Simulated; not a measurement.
# The substitutional impurity Se_P in BP (F-43m) at charge −1, part 2 of 2

One charge state (−1) of a substitutional impurity in BP (F-43m), run in a cell of 54 host atoms with 1 P taken out and 1 Se put in.

Plane-wave PAW DFT, r2SCAN; relaxation and single points of a defect supercell at fixed charge in a uniform background.

So far: Set-up; Relaxing the atoms, r2SCAN.

## Step 3: Single point on the relaxed structure

Level of this step: plane-wave PAW DFT, r2SCAN; single point of a charged defect supercell on the structure relaxed with r2SCAN; PAW set soft_1.

This run also reports how far each state near the gap is spread, and the spin density at the nuclei.

Contents of qm1_M2.point/input.yaml:

```yaml
crystal:
  checkpoint: "../qm1_M2.relax.run"
  host: checkpoint
total_charge: -1
basis:
  ecutwfc: 500
  xc_grid: 2
hamiltonian:
  xc: r2scan
  pseudopotentials: { kind: paw, paw: { folder: soft_1 } }
kpoints:
  mp_grid: { grid: [2, 2, 2], shift: [0.5, 0.5, 0.5] }
magnetization:
  spin_polarized: true
  initial_magnetization: 2
  spin_locking: { lock_magnetization: hard }
scf:
  occupations: { method: fixed }
  max_iter: 60
output:
  forces: true
  eigenvalues: true
  charged_corrections:
    epsilon: 9.31
    static_epsilon: 9.42
    defect_position: [0.25, 0.583333, 0.583333]
  eigenstates: { localisation: true }
  populations: true
  efg: {}
checkpoint:
  read: "../qm1_M2.relax.run"
  write: "../qm1_M2.point.run"
  compress: false
  write_wavefunctions: false
  write_every: 100000
```

On the command line:

```bash
$ dft run input.yaml --threads 4 --pin off --max-ram 7536MiB --backend cpu --events-out ev --progress --plain --runs-dir out
```

Numbers of over 12 decimals in the logs are rounded to 6 here.

Output:

```text
[...]
crystal.checkpoint: the structure is that of <dir>, a `relax` run, at its step 5: its result, under r2scan at a charge of -1 e; 54 atoms read, 0 with a starting moment; crystal.structure_sha256 for this input is
[...]
Crystal: 54 atoms, lattice volume = 630.129 Å³
Basis set: ecut = 500 eV, 16049 PW (Γ), exchange–correlation on 144×144×144 points (8 copies of the dense FFT grid, shifted against one another)
Bands: 169, of which v1, the nominal top of the filled ones, is band 114 counted from 1 (113 counted from 0)
Symmetry: 1 space group operations
[...]
k-points: 4 of 8 (time reversal used)
[...]
Stability of the state it starts from, as read at its close in the collinear treatment: not read, because the mixer in use, unlike msr1, does not test its closes by its own steps (another_mixer); its run was given moments
Starting moments: Σ|m| = 2 μB on 54 of 54 sites; this step starts from the density that it was given
[...]
SCF iter   1: F=—  HF=-29455.398462 eV  |F-HF|=—  |Δ(HF+E_count)|=         —  Δρ=6.04e-7 (↑6.04e-7 ↓5.91e-7)  dr2=7.09e-9  dr2_τ=2.43e-11  dr2_m=1.51e-11  M=2.000 μB ∫|m|=2.024 μB  β_m=1.20  ethr=9.87e-12  ⟨swp⟩=3.0  Hψ=3186  notcnv=0
[...]
SCF iter   2: F=-29455.398462 eV  HF=-29455.398462 eV  |F-HF|=1.40e-9  |Δ(HF+E_count)|=   1.02e-9  Δρ=4.51e-7 (↑4.51e-7 ↓4.48e-7)  dr2=4.15e-9  dr2_τ=1.46e-11  dr2_m=3.95e-12  M=2.000 μB ∫|m|=2.024 μB  ethr=3.11e-12  ⟨swp⟩=2.0  Hψ=2296  notcnv=0
SCF 1 converged in 2 iterations: F = -29455.398462 eV  dr2 = 4.15e-9
[...]
this state was not tested for a lower state beside it, because the mixer in use, unlike msr1, does not test its closes by its own steps (another_mixer; see scf.mixing.algorithm and scf.lower_state_search)
SCF converged after 2 iterations
Magnetization: 2.0000 μB (115.0000 up, 113.0000 down)
Absolute magnetization: 2.0225 μB (∫|ρ↑−ρ↓|, with the PAW one-centre terms)
[...]
Per-site moments (μB) at R_I (Å): [(0.00783978, 0.808925), (0.00827643, 0.809307), (0.0090244, 0.808632), [... 51 left out ...]
Free energy (F): -29455.398462 eV
[...]
Internal energy: -29455.398462 eV  (E = F + TS)
E sigma→0 (E₀):  -29455.398462 eV
Fermi energy:    11.312068 (↑ 11.598811, ↓ 9.093397) eV
[...]
--- Forces (eV/Å), atoms counted from 1 ---
  atom   1  B     -0.00140986    -0.00200912     0.00215445
  atom   2  P      0.00179150     0.00014888    -0.00001746
  [... 1 atom left out ...]
  atom   4  P      0.00048744     0.00196585    -0.00303222
  [... 3 atoms left out ...]
  atom   8  P     -0.00515361     0.00031547     0.00112676
  [... 1 atom left out ...]
  atom  10  Se     0.00110763    -0.00143459    -0.00072273
  [... 3 atoms left out ...]
  atom  14  P     -0.00081817     0.00199204     0.00052897
  [... 2 atoms left out ...]
  atom  17  B     -0.00499453     0.00149020     0.00660648
  [... 4 atoms left out ...]
  atom  22  P      0.00112766    -0.00097572     0.00124219
  [... 3 atoms left out ...]
  atom  26  P     -0.00109039     0.00049614     0.00023498
  [... 2 atoms left out ...]
  atom  29  B     -0.00576807    -0.00002234     0.00033900
  [... 3 atoms left out ...]
  atom  33  B      0.00480608     0.00092170    -0.00363586
  [... 1 atom left out ...]
  atom  35  B      0.00235716    -0.00263616     0.00431901
  [... 19 atoms left out ...]
  max |Σ_I F_I| component: 5.48e-3 eV/Å
--- PAW observables at the nuclei: V_zz in 10²¹ V/m², potentials from the cell's mean, atoms counted from 1 ---
  [... 6 lines on atoms farther from the defect left out ...]
  atom   4  P  V_zz =    +0.576932   η = 0.7276   by run symmetry: allowed
            electrostatic potential = -1495.293665 V   contact ρ = 16083.937501 e/Å³   contact ρ_s (e/Å³): all electrons +0.119669, valence +0.124988
  [... 6 lines on atoms farther from the defect left out ...]
  atom   8  P  V_zz =    +0.553472   η = 0.8209   by run symmetry: allowed
[...]
atom  10  Se V_zz =    +0.405516   η = 0.2303   by run symmetry: allowed
[...]
atom  14  P  V_zz =    -0.385701   η = 0.8932   by run symmetry: allowed
[...]
atom  17  B  V_zz =    +1.239651   η = 0.0061   by run symmetry: allowed
[...]
atom  22  P  V_zz =    -0.428751   η = 0.8813   by run symmetry: allowed
[...]
atom  26  P  V_zz =    -0.429924   η = 0.7662   by run symmetry: allowed
[...]
atom  29  B  V_zz =    +1.240445   η = 0.0034   by run symmetry: allowed
[...]
atom  33  B  V_zz =    +1.245204   η = 0.0053   by run symmetry: allowed
[...]
atom  35  B  V_zz =    +1.280757   η = 0.0089   by run symmetry: allowed
[...]
--- Charged-cell corrections in eV (Makov–Payne, q = -1.000 e, ε = 9.310 of the electrons, 9.420 with the ions) ---
[...]
E_corr1          = +0.260537  (monopole, q²α_M/2εL)
  F Makov-Payne    = n/a  (the rows are of the electrons' constant alone; dft place-levels tells what screens the charge)
[...]
--- Band table (eV; the first three rows and the last of 8) ---
[...]
[... further k-points left out ...]
--- Löwdin populations: 54 sites ---
  site symbol       q [e]    m [muB]
     0      B      3.6552     0.0223
     1      P      4.3120     0.0238
  [... 1 atom left out ...]
     3      P      4.3011     0.0206
  [... 3 atoms left out ...]
     7      P      4.3013     0.0205
  [... 1 atom left out ...]
     9     Se     15.3232     0.0826
  [... 3 atoms left out ...]
    13      P      4.3060     0.0197
  [... 2 atoms left out ...]
    16      B      3.6174     0.0934
  [... 4 atoms left out ...]
    21      P      4.3051     0.0190
  [... 3 atoms left out ...]
    25      P      4.3038     0.0188
  [... 2 atoms left out ...]
    28      B      3.6189     0.0978
  [... 3 atoms left out ...]
    32      B      3.6200     0.1019
  [... 1 atom left out ...]
    34      B      3.6315     0.1459
  [... 19 atoms left out ...]
  spilling = 0.009004 (of n_electrons = 228.000000)
```

Wall time 49 s (4 threads of Arm Neoverse V2, shared host); peak memory 3.1 GiB; 3.2 min of CPU time.

States next to the filling edge at the first k-point, on the run's own zero (eigenstates.tsv). The participation number counts the atoms that a state is spread over, of 54; bands count from 0.

```tsv
spin	band	energy (eV)	occupation	participation	largest share on	share
down	107	7.793	1.00	46.7	B13	0.03
down	108	8.132	1.00	53.3	B27	0.02
down	109	8.137	1.00	53.4	B1	0.02
down	110	8.328	1.00	52.9	B9	0.02
down	111	9.088	1.00	53.0	B9	0.02
down	112	9.093	1.00	53.0	B9	0.02
down	113	11.025	0.00	45.5	B33	0.04
down	114	11.178	0.00	53.6	Se10	0.02
down	115	11.179	0.00	53.6	Se10	0.02
down	116	11.405	0.00	45.3	Se10	0.06
down	117	11.518	0.00	51.1	B17	0.03
up	109	8.100	1.00	53.2	B39	0.02
up	110	8.283	1.00	52.7	B9	0.02
up	111	9.057	1.00	52.9	B9	0.02
up	112	9.057	1.00	52.9	B9	0.02
up	113	10.865	1.00	41.4	B33	0.05
up	114	11.083	1.00	53.1	Se10	0.03
up	115	11.107	0.00	53.2	Se10	0.03
up	116	11.285	0.00	43.4	Se10	0.07
up	117	11.434	0.00	50.6	P14	0.03
up	118	11.450	0.00	50.7	B17	0.03
up	119	11.588	0.00	48.0	P18	0.03
```

Under r2SCAN at the first k-point of a 2×2×2 shifted mesh, the highest filled state is spin up, spread over 53 of 54 atoms, and the lowest empty one, 0.06 eV below it, is spin down, spread over 46 of 54 atoms.

Löwdin populations of the atoms near the centre, and their excess over far atoms of the same element, which can also hold differences between inequivalent host sites (the log counts sites from 0):

```tsv
atom	distance from the centre (Å)	electrons	excess
Se10	0.01	15.323	-
B29	2.08	3.619	-0.036
B33	2.08	3.620	-0.035
B17	2.09	3.617	-0.038
B35	2.12	3.632	-0.024
P8	3.22	4.301	-0.013
P26	3.22	4.304	-0.011
P4	3.22	4.301	-0.014
```

The largest moments in the atoms' spheres: B35 0.06, Se10 0.04, B33 0.04, B29 0.04, B17 0.04, B31 0.01 μB.

Contact couplings A = (2/3) μ0 ge μB gN μN ρs / (2S h), for each element's most abundant magnetic isotope:

```tsv
atom	isotope	distance from the centre (Å)	contact spin density (e/Å³)	A (MHz)
Se10	77Se	0.01	13.3	844.2
P32	31P	4.54	0.352	47.2
P24	31P	4.54	0.327	43.8
B35	11B	2.12	0.382	40.6
P42	31P	4.54	0.293	39.3
P34	31P	5.55	0.283	38.0
P54	31P	4.55	0.280	37.5
P14	31P	3.22	0.271	36.3
P50	31P	4.54	0.268	36.0
P48	31P	3.23	0.266	35.7
```

From the caveats of place-levels on the r2SCAN run of this state at a 2×2×2 shifted mesh, each cut to its opening words:

- charge −1 (2 μB): it parts from the run at its places by a charge that spreads by about 1.9 Å along one vector (1.4 Å or more is wide), by its potential at epsilon 9.31, taken [...]
- charge −1 (2 μB): its moments are held at its close (magnetization.spin_locking), by a field of 0.274 eV a Bohr magneton, and its energy and levels are of the state that this [...]
- charge −1 (2 μB): filled levels lie above empty ones at the fixed electron count
- charge −1 (2 μB): flagged: stability check not made

## Step 4: Summary of results

```json
{
  "charge": "−1",
  "total moment": "2.00 μB, locked in the input",
  "energy over the lowest state of this charge, uncorrected": "0.52 eV",
  "energy gained in the first finished relaxation of this state as set up": "1.90 eV, from the randomly displaced start",
  "largest displacement from the ideal sites": "0.15 Å",
  "neighbours of Se10": "B 2.08, B 2.08, B 2.09, B 2.13, P 3.21, P 3.21, P 3.22, P 3.22, P 3.22, P 3.22, P 3.22, P 3.22, P 3.23, P 3.23 Å",
  "move of Se10 off its site": "0.01 Å",
  "highest filled state at the first k-point": "spin up, spread over 53 of 54 atoms",
  "lowest empty state at the first k-point": "0.06 eV below it, spin down, spread over 46 of 54 atoms"
}
```

What this shows: At charge −1 the cell relaxes by 1.90 eV from its start (a figure that depends in part on that start) in its first finished relaxation; after the last one (r2SCAN) atoms stand up to 0.15 Å from the ideal sites; at the first k-point the highest filled state is spread over 53 of 54 atoms and the lowest empty one lies 0.06 eV below it. place-levels (r2SCAN) holds charge −1 at 0 μB (lowest) and 2 μB (0.53 eV over the lowest), and puts (0/−1) at 1.44 eV (with band filling) above the valence top, with a gap of 1.41 eV. Another run of this charge, with another spin or start, lies 0.52 eV lower under r2SCAN at a 2×2×2 shifted mesh, so this is not the ground state. The energy fell by 1.901 eV from the randomly displaced start; against the sites as typed, B35 ends farthest off, by 0.15 Å, once the mean shift is taken out. Under r2SCAN the spin or a carrier reads as spread out; as far as it is, those hyperfine couplings shrink as the cell grows and aren't those of a centre alone. Keep in mind: r2SCAN makes the gap too small and tends to spread out bound carriers.

[Logs are printed without paths, hosts, clocks, repeated set-up lines and the standing remarks that a program may print on its own settings, such as how far it seeks lower states.]

[Hosts, paths, dates, database ids (printed as entryN), source tags and the programs' standing remarks are cut or masked in the printed files.]

[A defect's name tells the site on which it was built; relaxed atoms can leave that site.]

[For some hosts the program warned that the k-mesh of the response run may be too coarse for force constants and the static dielectric constant; such warnings are not shown here.]
